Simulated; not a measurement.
# WSe2 (P6_3/mmc): a band-gap study from PBE to G0W0 at the band limit, part 3 of 3

Aim: a best estimate of the quasiparticle gap of WSe2 (P6_3/mmc), with each correction and its cost laid out.

Density functionals, hybrids, G0W0, plane waves, PAW. Known limits of the many-body steps: not at the basis limit; no spin-orbit coupling; coarse k mesh.

So far. Step 9 (G0W0, 6×6×2 mesh, 2045 empty bands, screening to 380 …): Against the run with 6×6×2 mesh, 1224 empty bands, screening to 270 eV, hard PAW files, the gap moves by +0.011 eV. Step 10 (G0W0@PBE, 12×12×2 mesh, 318 empty bands, screening to …): Against the run with 6×6×2 mesh, 318 empty bands, screening to 110 eV, hard PAW files, the gap moves by −0.001 eV.

The database entry behind the starting cell differs from later determinations by our own check (a about 0.2 % long), so it need not match the best structure at ambient conditions.

In doubt: masses and optical values from hybrid runs of this build are listed as unsure (steps 11, 12), which bears on the screening that GW takes from such a start.

## 11. G0W0@HSE06, 6×6×2 mesh, 723 empty bands, screening to 190 eV, hard PAW files

One-shot GW remembers its start. Another functional's orbitals and levels show by how much. Bands and cutoff differ from the step before, so it is read against an earlier run that matches them.

This step: G0W0 on HSE06, plane waves, PAW.

File input.yaml:

```yaml
crystal:
  lattice:
    - [3.29, 0.0, 0.0]
    - [-1.645, 2.8492235785, 0.0]
    - [0.0, 0.0, 12.97]
  atoms:
    - { symbol: W, position: [0.3333333333, 0.6666666667, 0.25] }
    - { symbol: W, position: [0.6666666667, 0.3333333333, 0.75] }
    - { symbol: Se, position: [0.3333333333, 0.6666666667, 0.621] }
    - { symbol: Se, position: [0.6666666667, 0.3333333333, 0.121] }
    - { symbol: Se, position: [0.3333333333, 0.6666666667, 0.879] }
    - { symbol: Se, position: [0.6666666667, 0.3333333333, 0.379] }
kpoints:
  mp_grid: { grid: [6, 6, 2] }
hamiltonian:
  xc: hse06
  pseudopotentials: { kind: paw, source: dft }
scf:
  occupations: { method: fixed }
gw:
  n_empty_bands: 723
  ecut_chi: 190.0
  qp_bands: [v2, c2]
  qp_kpoints: band_edges
  screening: { model: contour_deformation }
```

Started as:

```sh
$ dft run input.yaml --threads 4 --pin off --max-ram 138240MiB --backend cuda --events-out ev --progress --plain --runs-dir out --devices 1 --max-vram 26GiB  # rebuilt from the run's record
```

Numbers of over 12 decimals in the logs are rounded to 6 here.

The log of the run:

```text
GPUs: using 1 of 1 available (devices: 1).
[...]
GPU FFT provider: cuFFT
GPU libraries: cuBLAS 13.8.2, cuFFT 12.4.0, cuSOLVER 12.3.4
Crystal: 6 atoms, lattice volume = 121.580 Å³
Basis set: ecut = 760 eV, 5861 PW (Γ)
Bands: 72, of which v1, the nominal top of the filled ones, is band 60 counted from 1 (59 counted from 0)
Symmetry: 24 space group operations
[...]
k-points: 14 of 72
[...]
1    61     17.8662   -13.6548    -4.2174   -17.7144  0.7786    17.7088    17.7084  root
     1    62     17.8662   -13.6548    -4.2174   -17.7144  0.7786    17.7088    17.7084  root
[...]
13    59     14.2341   -18.2422     0.2189   -17.8289  0.7765    14.0395    14.0398  root
    13    60     14.2341   -18.2422     0.2189   -17.8289  0.7765    14.0395    14.0398  root
    13    61     16.3697   -15.3876    -3.9768   -19.2705  0.7692    16.2758    16.2757  root
    13    62     16.3697   -15.3876    -3.9768   -19.2705  0.7692    16.2758    16.2757  root
[key lines of the parts left out:]
Free energy (F): -57649.329515 eV
Fermi energy:    14.589127 eV
```

Elapsed: 3.6 min, on 1 × NVIDIA H100 80GB HBM3 (shared by 3 runs) with 4 threads of AMD EPYC 7R13 (Zen 3), shared host; peak memory 4.4 GiB; 5.4 min of CPU time.

Numbers from this step:

```yaml
bands_summed: 783
rpa_eps_infinity_on_this_mesh_eigenvalues: 5.866, 12.10, 12.10
plane_waves_in_the_screening_matrix: 749
g0w0_gap_on_the_mesh: 1.481 eV
k_of_the_valence_top: 0, 0, 0
k_of_the_conduction_bottom: 0.1667, 0.1667, 0
starting_gap_on_the_mesh: 1.448 eV
least_direct_g0w0_gap_on_the_computed_points: 2.087 eV
```

Against the run with 6×6×2 mesh, 723 empty bands, screening to 190 eV, hard PAW files on PBE, the gap moves by +0.19 eV, while the start moved by +0.47 eV.

## 12. G0W0@PBE0, 6×6×2 mesh, 723 empty bands, screening to 190 eV, hard PAW files

This step: G0W0 on PBE0, plane waves, PAW.

input.yaml, as its differences from that of step 11:

```diff
@@ -15,3 +15,3 @@
 hamiltonian:
-  xc: hse06
+  xc: pbe0
   pseudopotentials: { kind: paw, source: dft }
```

The log of the run:

```text
GPUs: using 1 of 1 available (devices: 1).
[...]
GPU FFT provider: cuFFT
GPU libraries: cuBLAS 13.8.2, cuFFT 12.4.0, cuSOLVER 12.3.4
Crystal: 6 atoms, lattice volume = 121.580 Å³
Basis set: ecut = 760 eV, 5861 PW (Γ)
Bands: 72, of which v1, the nominal top of the filled ones, is band 60 counted from 1 (59 counted from 0)
Symmetry: 24 space group operations
[...]
k-points: 14 of 72
[...]
1    61     18.2255   -13.6429    -4.1349   -17.3451  0.7948    17.7947    17.7928  root
     1    62     18.2255   -13.6429    -4.1349   -17.3451  0.7948    17.7947    17.7928  root
[...]
13    59     13.9049   -18.2369     0.1826   -18.1250  0.7936    13.9756    13.9757  root
    13    60     13.9049   -18.2369     0.1826   -18.1250  0.7936    13.9756    13.9757  root
    13    61     16.6970   -15.3543    -3.9056   -18.8945  0.7865    16.3327    16.3316  root
    13    62     16.6970   -15.3543    -3.9056   -18.8945  0.7865    16.3327    16.3316  root
[key lines of the parts left out:]
Free energy (F): -57644.045010 eV
Fermi energy:    14.267356 eV
```

The job ended after 2.7 min (1 × NVIDIA H100 80GB HBM3 (shared by 3 runs) with 4 threads; peak memory 4.3 GiB).

This step gave:

- bands summed: 783
- RPA ε∞ on this mesh (eigenvalues): 5.372, 10.40, 10.40
- plane waves in the screening matrix: 749
- G0W0 gap on the mesh: 1.604 eV
- k of the valence top: 0, 0, 0
- k of the conduction bottom: 0.1667, 0.1667, 0
- starting gap on the mesh: 2.097 eV
- least direct G0W0 gap on the computed points: 2.205 eV

Against the run with 6×6×2 mesh, 723 empty bands, screening to 190 eV, hard PAW files on HSE06, the gap moves by +0.12 eV, while the start moved by +0.65 eV.

## 13. The ladder

Times are wall times on 1 × NVIDIA H100 80GB HBM3 (shared by 3 runs) with 4 threads of AMD EPYC 7R13 (Zen 3), shared host, good to a factor of about two. G0W0 rows are gaps on the mesh, lowered by the amount that the mesh misses the start's edges, a rough step that assumes the same correction there.

```csv
level,gap (eV),least direct gap (eV),time
PBE,0.97,1.53,13 s
PBE+SOC,0.90,1.31,8.6 s
HSE06,1.45,1.98,34 s
HSE06+SOC,1.36,1.73,2.1 min
"G0W0@PBE (318 empty bands, hard PAW)",1.25,-,36 s
"G0W0@PBE (723 empty bands, hard PAW)",1.29,-,86 s
"G0W0@PBE (1224 empty bands, hard PAW)",1.31,-,4.1 min
"G0W0@PBE (2045 empty bands, hard PAW)",1.32,-,5.5 min
"G0W0@PBE (318 empty bands, 12×12×2, hard PAW)",1.25,-,5.3 min
"G0W0@HSE06 (723 empty bands, hard PAW)",1.48,-,3.6 min
"G0W0@PBE0 (723 empty bands, hard PAW)",1.60,-,2.7 min
```

## 14. Adding up the best estimate

```
                                                                   term       eV  running total (eV)
                                             G0W0 on the mesh, top rung    1.322               1.322
to the limit, by a line in one over the bands through the two top rungs   +0.017               1.339
                                    shift on 12×12×2 less that on 6×6×2  +0.0004               1.339
                                            spin-orbit change, from PBE   −0.070               1.270
```

Changes that are not added in, each against a run with equal bands and cutoff:

```csv
change,eV
start HSE06,+0.19
start PBE0,+0.31
```

## 15. Results

```
PBE gap                                        : 0.97 eV, indirect
HSE06                                          : 1.45 eV
G0W0, top rung on the mesh                     : 1.32 eV
best estimate, G0W0@PBE with spin-orbit change : 1.27 eV
GW settings of the top rung                    : 6×6×2 mesh, 2045 empty bands, screening to 380 eV, hard PAW files
known limits                                   : one-shot GW, static lattice; coarse k mesh
```

**Reading.** The best estimate for G0W0@PBE is 1.27 eV, indirect by PBE+SOC, against 0.90 eV at the start (both with spin-orbit coupling). The pair of rungs below gives a limit −0.001 eV away. Of the changes left open the largest, +0.31 eV, comes from starting at PBE0. Among the functionals HSE06 comes nearest: +0.11 eV from the estimate without its spin-orbit term (1.34 eV). All runs took 26 min, 89 % of it in G0W0. The 6×6×2 mesh is coarse for this cell (its supercell is 20 Å along the shortest edge). The RPA ε∞ on it, from the PBE start, is 7.11 and 15.20; such meshes misread the long-range screening, most where the gap is narrow.

[Paths, hosts, dates, memory and timing lines, banners, echoed tables and standing remarks are left out of the program output.]

[Logs are printed without paths, hosts, clocks, repeated set-up lines and the standing remarks that a program may print on its own settings, such as how far it seeks lower states.]

[Runs of the session that timed out or met a known fault of the program may be left out.]

[Cells called generated may have been cut or substituted from an entry of the Crystallography Open Database or the Materials Project.]

[Hosts, paths, dates, database ids (printed as entryN), source tags and the programs' standing remarks are cut or masked in the printed files.]
